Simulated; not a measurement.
# Band gap of SrHfO3 (Pm-3m) from density functionals to GW

Wanted: a ladder of band gaps for SrHfO3 (Pm-3m), from density functionals to G0W0.

Method: density functionals, hybrids and G0W0, plane waves, PAW.

**1. The starting structure**

It takes space group Pm-3m (No. 221, cubic). Conventional cell: a = 4.114 Å, b = 4.114 Å, c = 4.114 Å, α = 90.00°, β = 90.00°, γ = 90.00°. Sr has 12 O at 2.91 Å nearest. Hf has 6 O at 2.06 Å nearest. O has 2 Hf at 2.06 Å and 4 Sr at 2.91 Å nearest. Farther neighbours and most contacts between anions are not listed.

The cell and positions come from the Crystallography Open Database and are kept as given unless a step says otherwise. Spin-orbit coupling is left out unless a step names it. The default PAW set here is soft_1. Its files were made with PBE; for other functionals the partial waves and projectors stay those of PBE.

**2. LDA on the 6×6×6 mesh**

Levels along a band path and on the mesh show where this functional puts the band edges.

This step: DFT, LDA, plane waves, PAW.

File input.yaml:

```yaml
crystal:
  lattice:
    - [4.1138, 0.0, 0.0]
    - [0.0, 4.1138, 0.0]
    - [0.0, 0.0, 4.1138]
  atoms:
    - { symbol: Sr, position: [0.5, 0.5, 0.5] }
    - { symbol: Hf, position: [0.0, 0.0, 0.0] }
    - { symbol: O, position: [0.5, 0.0, 0.0] }
    - { symbol: O, position: [0.0, 0.5, 0.0] }
    - { symbol: O, position: [0.0, 0.0, 0.5] }
kpoints:
  mp_grid: { grid: [6, 6, 6] }
  band_path:
    path:
      - [[0.0, 0.0, 0.0], [0.0, 0.5, 0.0], [0.5, 0.5, 0.0], [0.0, 0.0, 0.0], [0.5, 0.5, 0.5], [0.0, 0.5, 0.0]]
      - [[0.5, 0.5, 0.5], [0.5, 0.5, 0.0]]
    npoints: 10
hamiltonian:
  xc: lda
  pseudopotentials: { kind: paw, paw: { folder: "./paw" } }
scf:
  occupations: { method: fermi_dirac, width: 0.02 }
  n_extra_bands: 5
output:
  eigenvalues: true
  write_density: true
  write_potential: true
  elf: true
  volumetric_format: npy
```

On the command line:

```sh
> dft run input.yaml --threads 3 --pin off --max-ram 92160MiB --backend cuda --events-out ev --progress --plain --runs-dir out --devices 1 --max-vram 13GiB
```

Numbers of over 12 decimals in the logs are rounded to 6 here.

Log:

```text
Warning: <dir> the record states the generating functional pbe (its physics header spells it `PBE`), which answers neither for hamiltonian.xc's functional nor for the lda family's — results may be inconsistent (PPs are generated against a specific XC)
Warning: <dir> the record states the generating functional pbe (its physics header spells it `PBE`), which answers neither for hamiltonian.xc's functional nor for the lda family's — results may be inconsistent (PPs are generated against a specific XC)
Warning: <dir> the record states the generating functional pbe (its physics header spells it `PBE`), which answers neither for hamiltonian.xc's functional nor for the lda family's — results may be inconsistent (PPs are generated against a specific XC)
scf.n_extra_bands = 5 over 27 filled bands (N_el = 54.0): the run solves 32 bands
GPUs: using 1 of 1 available (devices: 1).
Engine: dft, x86_64-unknown-linux-gnu
Pseudopotentials: kind: paw
Pseudopotential: Sr, paw, valence charge 10, recommended cutoff 420 eV (normal), <dir>
Pseudopotential: Hf, paw, valence charge 26, recommended cutoff 420 eV (normal), <dir>
Pseudopotential: O, paw, valence charge 6, recommended cutoff 420 eV (normal), <dir>
Functional definition: SPW92
  exchange = slater_x
  correlation = pw_c
device memory: the entry about to start is reckoned to put 1.1 GiB on a device that reports 73.5 GiB free (of which the cap on the GPU budget leaves the run 13.0 GiB)
GPU FFT provider: cuFFT
GPU libraries: cuBLAS 13.8.2, cuFFT 12.4.0, cuSOLVER 12.3.4
Crystal: 5 atoms, lattice volume = 69.619 Å³
Basis set: ecut = 420 eV, 1357 PW (Γ)
Bands: 32, of which v1, the nominal top of the filled ones, is band 27 counted from 1 (26 counted from 0)
Symmetry: 48 space group operations
Space group: Pm-3m (ITA 221), of the structure as read, at distance tolerance 4.1e-5 Å
k-points: 20 of 216
Non-local potential: Sr, projectors of the file, l = 0: 3, l = 1: 2, l = 2: 2
Non-local potential: Hf, projectors of the file, l = 0: 3, l = 1: 2, l = 2: 2, l = 3: 3
Non-local potential: O, projectors of the file, l = 0: 2, l = 1: 2, l = 2: 1
PAW form: soft (Blöchl's): semilocal exchange-correlation on the pseudo side does not see the compensation charge
PAW frozen core: Sr, regenerated for the run's functional, and the local potential with it (the file was generated under x = pbe(κ = 0.804, μ = 0.219515), c = pbe(β = 0.066725))
PAW frozen core: Hf, regenerated for the run's functional, and the local potential with it (the file was generated under x = pbe(κ = 0.804, μ = 0.219515), c = pbe(β = 0.066725))
PAW frozen core: O, regenerated for the run's functional, and the local potential with it (the file was generated under x = pbe(κ = 0.804, μ = 0.219515), c = pbe(β = 0.066725))
PAW one-centre angular grid: Sr, 110 points (default); XC on 64 Gauss nodes
PAW one-centre angular grid: Hf, 590 points (default); XC on 64 Gauss nodes
PAW one-centre angular grid: O, 110 points (default); XC on 64 Gauss nodes
Initial density: superposition of atomic densities (chi_scale 0.1, normalization cell, long waves kept (reshape's long-wave potential 0.00 eV rms))
Initial wavefunctions: pseudopotential atomic-orbital guess
GPU buffer pool allocated for 27000 grid points (all kernels)
GPU transforms: local potential and band sums: pruned to the plane-wave sphere, on 27×27×27
Functional: x = slater, c = lda
SCF iter   1: F=—  HF=-20598.531949 eV  |F-HF|=—  |Δ(HF+E_count)|=         —  Δρ=9.27e-2  dr2=4.98e0  ethr=3.10e-3  ⟨swp⟩=9.2  Hψ=3162  notcnv=0
preconditioner: auto → Resta (q_TF=auto, 2.615 Å⁻¹)  ε∞=4.8  [insulator: Δε(μ)=2.129 eV  Ē_g=15.168 eV  σ=0.020 eV  W_gap=1.00  n_scr=18 (ndim 8)  ℏωp=29.5 eV  f_vac=0.000  D(μ)=0.00/eV (n_scr^D=0)  ε∞_Penn≈4.8]
SCF iter   2: F=—  HF=-20597.371219 eV  |F-HF|=—  |Δ(HF+E_count)|=    1.16e0  Δρ=3.42e-2  dr2=7.16e-1  ethr=3.10e-3  ⟨swp⟩=3.0  Hψ=1477  notcnv=0  defer=20
SCF iter   3: F=—  HF=-20597.176487 eV  |F-HF|=—  |Δ(HF+E_count)|=   1.95e-1  Δρ=1.85e-2  dr2=2.12e-1  ethr=1.33e-3  ⟨swp⟩=2.0  Hψ=1050  notcnv=0  defer=20
SCF iter   4: F=—  HF=-20597.128380 eV  |F-HF|=—  |Δ(HF+E_count)|=   4.81e-2  Δρ=5.82e-3  dr2=1.24e-2  ethr=3.93e-4  ⟨swp⟩=2.9  Hψ=1288  notcnv=0  defer=20
SCF iter   5: F=—  HF=-20597.132176 eV  |F-HF|=—  |Δ(HF+E_count)|=   3.80e-3  Δρ=2.18e-3  dr2=2.87e-3  ethr=2.29e-5  ⟨swp⟩=2.1  Hψ=1202  notcnv=0  defer=20
SCF iter   6: F=—  HF=-20597.131416 eV  |F-HF|=—  |Δ(HF+E_count)|=   7.59e-4  Δρ=4.18e-4  dr2=1.22e-4  ethr=5.32e-6  ⟨swp⟩=2.0  Hψ=1219  notcnv=0  defer=20
SCF iter   7: F=—  HF=-20597.131455 eV  |F-HF|=—  |Δ(HF+E_count)|=   3.84e-5  Δρ=1.48e-4  dr2=1.45e-5  ethr=2.25e-7  ⟨swp⟩=2.1  Hψ=1180  notcnv=0  defer=20
SCF iter   8: F=—  HF=-20597.131630 eV  |F-HF|=—  |Δ(HF+E_count)|=   1.75e-4  Δρ=3.84e-5  dr2=1.14e-6  ethr=2.69e-8  ⟨swp⟩=2.0  Hψ=1092  notcnv=0  defer=20
SCF iter   9: F=-20597.131630 eV  HF=-20597.131630 eV  |F-HF|=4.15e-8  |Δ(HF+E_count)|=   2.05e-8  Δρ=8.75e-6  dr2=5.86e-8  ethr=1.85e-10  ⟨swp⟩=8.6  Hψ=2628  notcnv=0
SCF 1 converged in 9 iterations: F = -20597.131630 eV  dr2 = 5.86e-8
[...]
device memory: the entry about to start is reckoned to put 1.8 GiB on a device that reports 72.0 GiB free (of which the cap on the GPU budget leaves the run 13.0 GiB)
NSCF: frozen V_eff on 62 k-points, pencils in batches of 32, up to order 144
SCF converged after 9 iterations
Free energy (F): -20597.131630 eV
Harris-Foulkes:  -20597.131630 eV  (|F-HF|=4.15e-8)
Internal energy: -20597.131630 eV  (E = F + TS)
E sigma→0 (E₀):  -20597.131630 eV
Fermi energy:    11.851126 eV
--- Per-component energies (eV) ---
  E_band       = -169.219639
  E_kinetic    = 1142.378630
  E_local      = -9547.518383  (includes V_loc(G=0)·N_el)
  E_nonlocal   = 479.061788
  E_hartree    = 4346.925634
  E_xc         = -650.146879
  E_vxc        = -683.401125  (∫ρ·V_xc dr)
  E_paw        = -10506.949211  (= ΣΔE_a)
  E_vpaw       = -253.589821  (= ΣTr[D̂ρ^β])
  E_aug_tail   = 0.002472  (compensation charges beyond the density's cutoff)
  E_ewald      = -5863.927668
  E_core_change = 3.041987  (= ΣΔE_core)
  E_smearing   = -0.000000  (= −TS)
  E_closure    = -0.000000  (closes the sum)
  Σ components = -20597.131630   (vs F -20597.131630, Δ=0.00e0)
--- Band table (eV; the first three rows and the last of 20) ---
  k-point 0: bands = [... 23 lower, 9.0477, 9.8337, 9.8337, 9.8337, 13.6666, 13.6666, 13.6666, 14.4990, ... 1 higher]
  k-point 1: bands = [... 23 lower, 8.8566, 9.0202, 9.7493, 9.7493, 13.7835, 14.3247, 14.3247, 15.0716, ... 1 higher]
  k-point 2: bands = [... 23 lower, 8.2718, 8.5214, 9.6587, 9.6587, 14.0596, 15.6769, 15.6769, 15.9627, ... 1 higher]
  k-point 19: bands = [... 23 lower, 6.5001, 10.0222, 10.0222, 10.0222, 16.1876, 16.1876, 16.1876, 18.1544, ... 1 higher]
```

Elapsed: 3.7 s, on 1 × NVIDIA H100 80GB HBM3 (shared by 6 runs) with 3 threads of AMD EPYC 7R13 (Zen 3), shared host; peak memory 0.94 GiB; 2.7 s of CPU time.

The column dr2 measures how far the density is from self-consistency, as an energy; F and HF (Harris–Foulkes) agree once it is small.

This step gave:

```
filled bands         : 27
gap                  : 3.644 eV
valence top at       : R
conduction bottom at : Γ
least direct gap     : 3.833 eV
```

Over mesh and path the gap is 3.644 eV, from k = (0.500, 0.500, 0.500) to k = Γ. The least direct gap found is 3.833 eV, at k = Γ. The program's warnings for this run: pseudo functional mismatch.

**3. LDA+SOC on the 6×6×6 mesh**

This run has two-component orbitals with spin-orbit coupling.

This step: DFT, LDA with spin-orbit coupling, plane waves, PAW.

input.yaml, the sections that differ from step 2:

```yaml
kpoints:
  mp_grid: { grid: [6, 6, 6] }
  band_path:
    path: [[0.0, 0.0, 0.0], [0.0, 0.5, 0.0], [0.5, 0.5, 0.0], [0.5, 0.5, 0.5]]
    npoints: 1
hamiltonian:
  xc: lda
  pseudopotentials: { kind: paw_fr, paw: { folder: "./paw" } }
scf:
  occupations: { method: fixed }
  n_extra_bands: 10
magnetization:
  noncollinear: true
  spin_orbit: true
# crystal, output: as in step 2
```

Log:

```text
[...]
GPUs: using 1 of 1 available (devices: 1).
[...]
non-collinear run that drives no moment, with spin-orbit: no starting moment large enough to seed its density (crystal.atoms[].spin), no starting occupations that ask for one, no magnetisation constraint and no magnetic field, so the semilocal B_xc is pinned to zero
[...]
GPU FFT provider: cuFFT
GPU libraries: cuBLAS 13.8.2, cuFFT 12.4.0, cuSOLVER 12.3.4
Crystal: 5 atoms, lattice volume = 69.619 Å³
Basis set: ecut = 420 eV, 1357 PW (Γ)
Bands: 64, of which v1, the nominal top of the filled ones, is band 54 counted from 1 (53 counted from 0)
Symmetry: 48 space group operations + 48 with time reversal
[...]
k-points: 20 of 216
Projection manifold: j_resolved (fully-relativistic pseudo-atomic orbitals)
[...]
GPU buffer pool allocated for 27000 grid points (all kernels)
[...]
Absolute magnetization: 0.0000 μB (∫|m|)
  site 0: m = (+0.0000, +0.0000, +0.0000) μB, |m| = 0.0000 μB  (R = 1.20 Å)
  site 1: m = (+0.0000, +0.0000, +0.0000) μB, |m| = 0.0000 μB  (R = 0.85 Å)
  site 2: m = (+0.0000, +0.0000, +0.0000) μB, |m| = 0.0000 μB  (R = 0.85 Å)
  site 3: m = (+0.0000, +0.0000, +0.0000) μB, |m| = 0.0000 μB  (R = 0.85 Å)
  site 4: m = (+0.0000, +0.0000, +0.0000) μB, |m| = 0.0000 μB  (R = 0.85 Å)
Free energy (F): -20615.537280 eV
[...]
Internal energy: -20615.537280 eV  (E = F + TS)
E sigma→0 (E₀):  -20615.537280 eV
Fermi energy:    10.019754 eV
[...]
--- Band table (eV; the first three rows and the last of 20) ---
  k-point 0: bands = [... 50 lower, 9.9308, 9.9308, 9.9308, 9.9308, 13.5809, 13.5809, 13.5809, 13.5809, ... 6 higher]
  k-point 1: bands = [... 50 lower, 9.6609, 9.6609, 9.8588, 9.8588, 13.7588, 13.7588, 14.2396, 14.2396, ... 6 higher]
  k-point 2: bands = [... 50 lower, 9.5408, 9.5408, 9.7836, 9.7836, 14.0468, 14.0468, 15.5822, 15.5822, ... 6 higher]
  k-point 19: bands = [... 50 lower, 10.0198, 10.0198, 10.0198, 10.0198, 16.1329, 16.1329, 16.2002, 16.2002, ... 6 higher]
[key lines of the parts left out:]
SCF converged after 9 iterations
Magnetization: |M| = 0.0000 μB,  M = (+0.0000, +0.0000, +0.0000) μB
```

The job ended after 14 s (1 × NVIDIA H100 80GB HBM3 (shared by 6 runs) with 3 threads; peak memory 1 GiB).

Numbers from this step:

- gap: 3.561 eV
- valence top at: R
- conduction bottom at: Γ
- least direct gap: 3.650 eV

Over mesh and listed points the gap is 3.561 eV, from k = (0.500, 0.500, 0.500) to k = Γ. The least direct gap found is 3.650 eV, at k = Γ. LDA+SOC against LDA: 3.561 − 3.644 = −0.083 eV, with the same mesh, set of files (read in its fully relativistic form for the spin-orbit run) and cutoff, and both edges at the same k points. The spin-orbit run sees mesh and listed points alone, so its gap is an upper bound: the coupling can move an edge off these points, and the change over the zone, its sign included where it is small, is not known. The program's warnings for this run: pseudo functional mismatch.

**4. HSE06 on the 4×4×4 mesh**

HSE06 mixes in a quarter of exact exchange at short range.

This step: DFT, HSE06, plane waves, PAW.

File input.yaml:

```yaml
crystal:
  lattice:
    - [4.1138, 0.0, 0.0]
    - [0.0, 4.1138, 0.0]
    - [0.0, 0.0, 4.1138]
  atoms:
    - { symbol: Sr, position: [0.5, 0.5, 0.5] }
    - { symbol: Hf, position: [0.0, 0.0, 0.0] }
    - { symbol: O, position: [0.5, 0.0, 0.0] }
    - { symbol: O, position: [0.0, 0.5, 0.0] }
    - { symbol: O, position: [0.0, 0.0, 0.5] }
kpoints:
  mp_grid: { grid: [4, 4, 4] }
  band_path:
    path: [[0.0, 0.0, 0.0], [0.0, 0.5, 0.0], [0.5, 0.5, 0.0], [0.5, 0.5, 0.5]]
    npoints: 1
hamiltonian:
  xc: hse06
  pseudopotentials: { kind: paw, paw: { folder: "./paw" } }
scf:
  occupations: { method: fixed }
  n_extra_bands: 5
output:
  eigenvalues: true
```

Log:

```text
[...]
GPUs: using 1 of 1 available (devices: 1).
[...]
davidson cushion auto → on  (no smearing: the cushion is to keep the highest requested band from converging to the state above it; pin scf.eigensolver.cushion to override)
[...]
GPU FFT provider: cuFFT
GPU libraries: cuBLAS 13.8.2, cuFFT 12.4.0, cuSOLVER 12.3.4
Crystal: 5 atoms, lattice volume = 69.619 Å³
Basis set: ecut = 420 eV, 1357 PW (Γ)
[...]
Fermi energy:    9.379870 eV
[...]
--- Band table (eV; the first three rows and the last of 10) ---
  k-point 0: bands = [... 23 lower, 8.3226, 9.0927, 9.0927, 9.0927, 14.7474, 14.7474, 14.7474, 15.5955, ... 1 higher]
  k-point 1: bands = [... 23 lower, 7.8080, 7.9793, 8.9474, 8.9474, 15.0136, 16.0965, 16.0965, 16.6507, ... 1 higher]
  k-point 2: bands = [... 23 lower, 7.2015, 7.6758, 8.8675, 8.8675, 15.3602, 17.5757, 17.7325, 17.7923, ... 1 higher]
  k-point 9: bands = [... 23 lower, 5.6568, 9.3799, 9.3799, 9.3799, 17.2748, 17.2748, 17.2748, 19.5768, ... 1 higher]
[key lines of the parts left out:]
Free energy (F): -20980.305288 eV
```

It took 28 s on 1 × NVIDIA H100 80GB HBM3 (shared by 6 runs) with 3 threads; peak memory 1.1 GiB.

This step gave:

- gap: 5.368 eV
- valence top at: R
- conduction bottom at: Γ
- least direct gap: 5.655 eV
- exact-exchange fraction: 0.25

Over mesh and listed points the gap is 5.368 eV, from k = (0.500, 0.500, 0.500) to k = Γ. The least direct gap found is 5.655 eV, at k = Γ. HSE06 against LDA: 5.368 − 3.644 = +1.724 eV. The runs also differ in mesh (6×6×6 and 4×4×4), so how much of this comes from the functional alone is not known.

**5. PBE0 on the 4×4×4 mesh**

PBE0 mixes in a quarter of exact exchange at all distances.

This step: DFT, PBE0, plane waves, PAW.

input.yaml, as its differences from that of step 4:

```diff
@@ -17,3 +17,3 @@
 hamiltonian:
-  xc: hse06
+  xc: pbe0
   pseudopotentials: { kind: paw, paw: { folder: "./paw" } }
```

Log:

```text
[...]
GPUs: using 1 of 1 available (devices: 1).
[...]
GPU FFT provider: cuFFT
GPU libraries: cuBLAS 13.8.2, cuFFT 12.4.0, cuSOLVER 12.3.4
Crystal: 5 atoms, lattice volume = 69.619 Å³
Basis set: ecut = 420 eV, 1357 PW (Γ)
Bands: 32, of which v1, the nominal top of the filled ones, is band 27 counted from 1 (26 counted from 0)
Symmetry: 48 space group operations
[...]
k-points: 10 of 64
[...]
Fermi energy:    8.986091 eV
[...]
--- Band table (eV; the first three rows and the last of 10) ---
  k-point 0: bands = [... 23 lower, 7.9344, 8.7061, 8.7061, 8.7061, 15.1101, 15.1101, 15.1101, 15.9301, ... 1 higher]
  k-point 1: bands = [... 23 lower, 7.4095, 7.5791, 8.5588, 8.5588, 15.3785, 16.4732, 16.4732, 17.0055, ... 1 higher]
  k-point 2: bands = [... 23 lower, 6.7921, 7.2651, 8.4778, 8.4778, 15.7282, 17.9438, 18.1098, 18.1842, ... 1 higher]
  k-point 9: bands = [... 23 lower, 5.2391, 8.9861, 8.9861, 8.9861, 17.6422, 17.6422, 17.6422, 19.9303, ... 1 higher]
[key lines of the parts left out:]
Free energy (F): -20978.092387 eV
```

It took 26 s on 1 × NVIDIA H100 80GB HBM3 (shared by 6 runs) with 3 threads; peak memory 1.1 GiB; 13 s of CPU time.

Numbers from this step:

```yaml
gap: 6.124 eV
valence_top_at: R
conduction_bottom_at: Γ
least_direct_gap: 6.404 eV
exact_exchange_fraction: 0.25
```

Over mesh and listed points the gap is 6.124 eV, from k = (0.500, 0.500, 0.500) to k = Γ. The least direct gap found is 6.404 eV, at k = Γ. PBE0 against HSE06: 6.124 − 5.368 = +0.756 eV, with the same mesh, files and cutoff, and both edges at the same k points.

**6. G0W0@LDA, 4×4×4 mesh, 551 empty bands, screening to 230 eV**

G0W0 replaces the xc potential by a self-energy built once from the orbitals of the start. Levels are corrected in the window of bands that the input names, at points of the mesh.

This step: G0W0 on LDA, plane waves, PAW.

input.yaml, as its differences from that of step 5:

```diff
@@ -13,7 +13,4 @@
   mp_grid: { grid: [4, 4, 4] }
-  band_path:
-    path: [[0.0, 0.0, 0.0], [0.0, 0.5, 0.0], [0.5, 0.5, 0.0], [0.5, 0.5, 0.5]]
-    npoints: 1
 hamiltonian:
-  xc: pbe0
+  xc: lda
   pseudopotentials: { kind: paw, paw: { folder: "./paw" } }
@@ -21,4 +18,7 @@
   occupations: { method: fixed }
-  n_extra_bands: 5
-output:
-  eigenvalues: true
+gw:
+  n_empty_bands: 551
+  ecut_chi: 230.0
+  qp_bands: [v2, c2]
+  qp_kpoints: band_edges
+  screening: { model: contour_deformation }
```

Log:

```text
[...]
GPUs: using 1 of 1 available (devices: 1).
[...]
GPU FFT provider: cuFFT
GPU libraries: cuBLAS 13.8.2, cuFFT 12.4.0, cuSOLVER 12.3.4
Crystal: 5 atoms, lattice volume = 69.619 Å³
Basis set: ecut = 420 eV, 1357 PW (Γ)
Bands: 33, of which v1, the nominal top of the filled ones, is band 27 counted from 1 (26 counted from 0)
Symmetry: 48 space group operations
[...]
k-points: 10 of 64
[...]
1    29     14.9759   -11.3810    -4.7140   -17.2559  0.8076    16.1509    16.1368  root
[...]
9    26     10.0249   -25.6385     4.1251   -20.7402  0.7496     9.2439     9.2516  root
     9    27     10.0249   -25.6385     4.1251   -20.7402  0.7496     9.2439     9.2516  root
     9    28     16.1883    -7.6165    -4.7538   -13.5270  0.8282    17.3585    17.3450  root
     9    29     16.1883    -7.6165    -4.7538   -13.5270  0.8282    17.3585    17.3450  root
[key lines of the parts left out:]
SCF converged after 9 iterations
Free energy (F): -20597.121635 eV
Fermi energy:    10.024861 eV
```

It took 14 s on 1 × NVIDIA H100 80GB HBM3 (shared by 6 runs) with 3 threads; peak memory 1.6 GiB; 14 s of CPU time.

This step gave:

| Quantity | Value |
| --- | --- |
| bands summed | 578 |
| RPA ε∞ on this mesh (eigenvalues) | 4.422, 4.422, 4.422 |
| plane waves in the screening matrix | 515 |
| G0W0 gap over the corrected points | 5.518 eV |
| k of the valence top | -0.5, -0.5, -0.5 |
| k of the conduction bottom | 0, 0, 0 |
| starting gap on the mesh | 3.639 eV |
| Z at the valence top | 0.7496 |
| Z at the conduction bottom | 0.8249 |
| least direct G0W0 gap over the corrected points | 5.795 eV |

Over 7 of 10 irreducible mesh points the G0W0 gap is 5.518 eV, from k = (-0.500, -0.500, -0.500) to k = Γ. The LDA gap of this run on the mesh is 3.639 eV. The two states that bound the G0W0 gap lie that far apart at the start, so the correction of the gap is 5.518 − 3.639 = +1.879 eV. The program's warnings for this run: pseudo functional mismatch.

(Continued in part 2 of 2.)

[Paths, hosts, dates, memory and timing lines, banners, echoed tables and standing remarks are left out of the program output.]

[Logs are printed without paths, hosts, clocks, repeated set-up lines and the standing remarks that a program may print on its own settings, such as how far it seeks lower states.]

[Runs of the session that timed out or met a known fault of the program may be left out.]

[Cells called generated may have been cut or substituted from an entry of the Crystallography Open Database or the Materials Project.]

[Hosts, paths, dates, database ids (printed as entryN), source tags and the programs' standing remarks are cut or masked in the printed files.]

[Where an RPA ε∞ is given, it is that of the G0W0 mesh and is not shown converged in it. Names of k-points follow the symmetry that the program found, which can be lower than the space group named. Band edges on a path are those of the sampled points; other points can move an edge, and change direct to indirect where valleys lie close.]

[Hybrid gaps are those of their k-mesh and are not shown converged in it.]
